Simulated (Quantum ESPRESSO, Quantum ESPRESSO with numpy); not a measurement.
Records of electronic-structure calculations.

## What limits the mobility in KF (Carobbiite)

Symmetry: Fm-3m, No. 225, cubic system. Conventional cell: a = 5.415 Å, b = 5.415 Å, c = 5.415 Å, α = 90.00°, β = 90.00°, γ = 90.00°. Nearest to K lie 6 F at 2.71 Å. Nearest to F lie 6 K at 2.71 Å. Farther neighbours and most contacts between anions are not listed.

```
K F
1.0
     0.00000    2.70727    2.70727
     2.70727    0.00000    2.70727
     2.70727    2.70727    0.00000
K F
1 1
Direct
  0.00000 0.00000 0.00000
  0.50000 0.50000 0.50000
```

```yaml
method: DFT PBE, scalar-relativistic, plane waves, PseudoDojo stringent norm-conserving pseudopotentials
program: Quantum ESPRESSO 7.5 and Quantum ESPRESSO with numpy post-processing
settings_of_one_run: cutoff 84 Ry, 6×6×6 k-mesh, fixed occupations, acoustic sum rule “simple”, q direction (1, 0, 0)
notes: The continuum model cannot tell whether a carrier traps itself on a few atoms, as holes do in many halides and oxides. These are closed-form models on parabolic, isotropic bands, good for trends. They leave out intervalley, optical deformation and piezoelectric scattering, so where polar coupling is weak the mobilities can be several times too high, for holes up to ten times. Semilocal functionals usually give gaps that are too small, and light masses that are too light along with them. Without spin–orbit coupling the valence top is threefold; the coupling would split off one band and change the heavy-hole masses.
electron_polaron: α = 5.07, binding 208 meV, Hellwarth mobility (polar modes) 3.84 cm²/Vs at 300 K
hole_polaron: α = 21, binding 1870 meV, Hellwarth mobility (polar modes) 0.114 cm²/Vs at 300 K
```

The electron couples with intermediate strength. The hole couples strongly (α over 6): the continuum model fails near the lattice spacing, and a small polaron is likely.

Wall times in the study that this comes from, which may hold more runs than are used here (PBE, KF, 2 atoms, cutoff 84 Ry), on shared hosts:

| program | run | k-mesh | dense mesh | hardware | runs | wall time |
| --- | --- | --- | --- | --- | --- | --- |
| Quantum ESPRESSO's pw.x | SCF | 6×6×6 | – | 4 MPI ranks of Arm Neoverse V1 | 8 | 4.2 to 8.3 s each |
| Quantum ESPRESSO's pw.x | cell relaxation | 6×6×6 | – | 4 MPI ranks of Arm Neoverse V1 | 1 | 27 s |
| Quantum ESPRESSO's pw.x | states at fixed density | 22×22×22 | 22×22×22 | 4 MPI ranks of Arm Neoverse V1 | 1 | 77 s |
| Quantum ESPRESSO's pw.x | bands at fixed density | – | – | 4 MPI ranks of Arm Neoverse V1 | 8 | 1.4 to 40 s each |
| Quantum ESPRESSO's ph.x | phonons by linear response | 6×6×6 | – | 4 MPI ranks of Arm Neoverse V1 | 1 | 74 s |
| Quantum ESPRESSO's dynmat.x | zone-centre modes, IR and Raman | 6×6×6 | – | 1 thread of Arm Neoverse V1 | 2 | 0.46 s each |

Each time is that of one step. Some steps read the files of earlier runs, which need not all be listed here.

[Launcher and loader lines and one remark on files are left out of these logs.]

[Logs are printed without paths, hosts, clocks, repeated set-up lines and the standing remarks that a program may print on its own settings, such as how far it seeks lower states.]

[Hosts, paths, dates, database ids (printed as entryN), source tags and the programs' standing remarks are cut or masked in the printed files.]
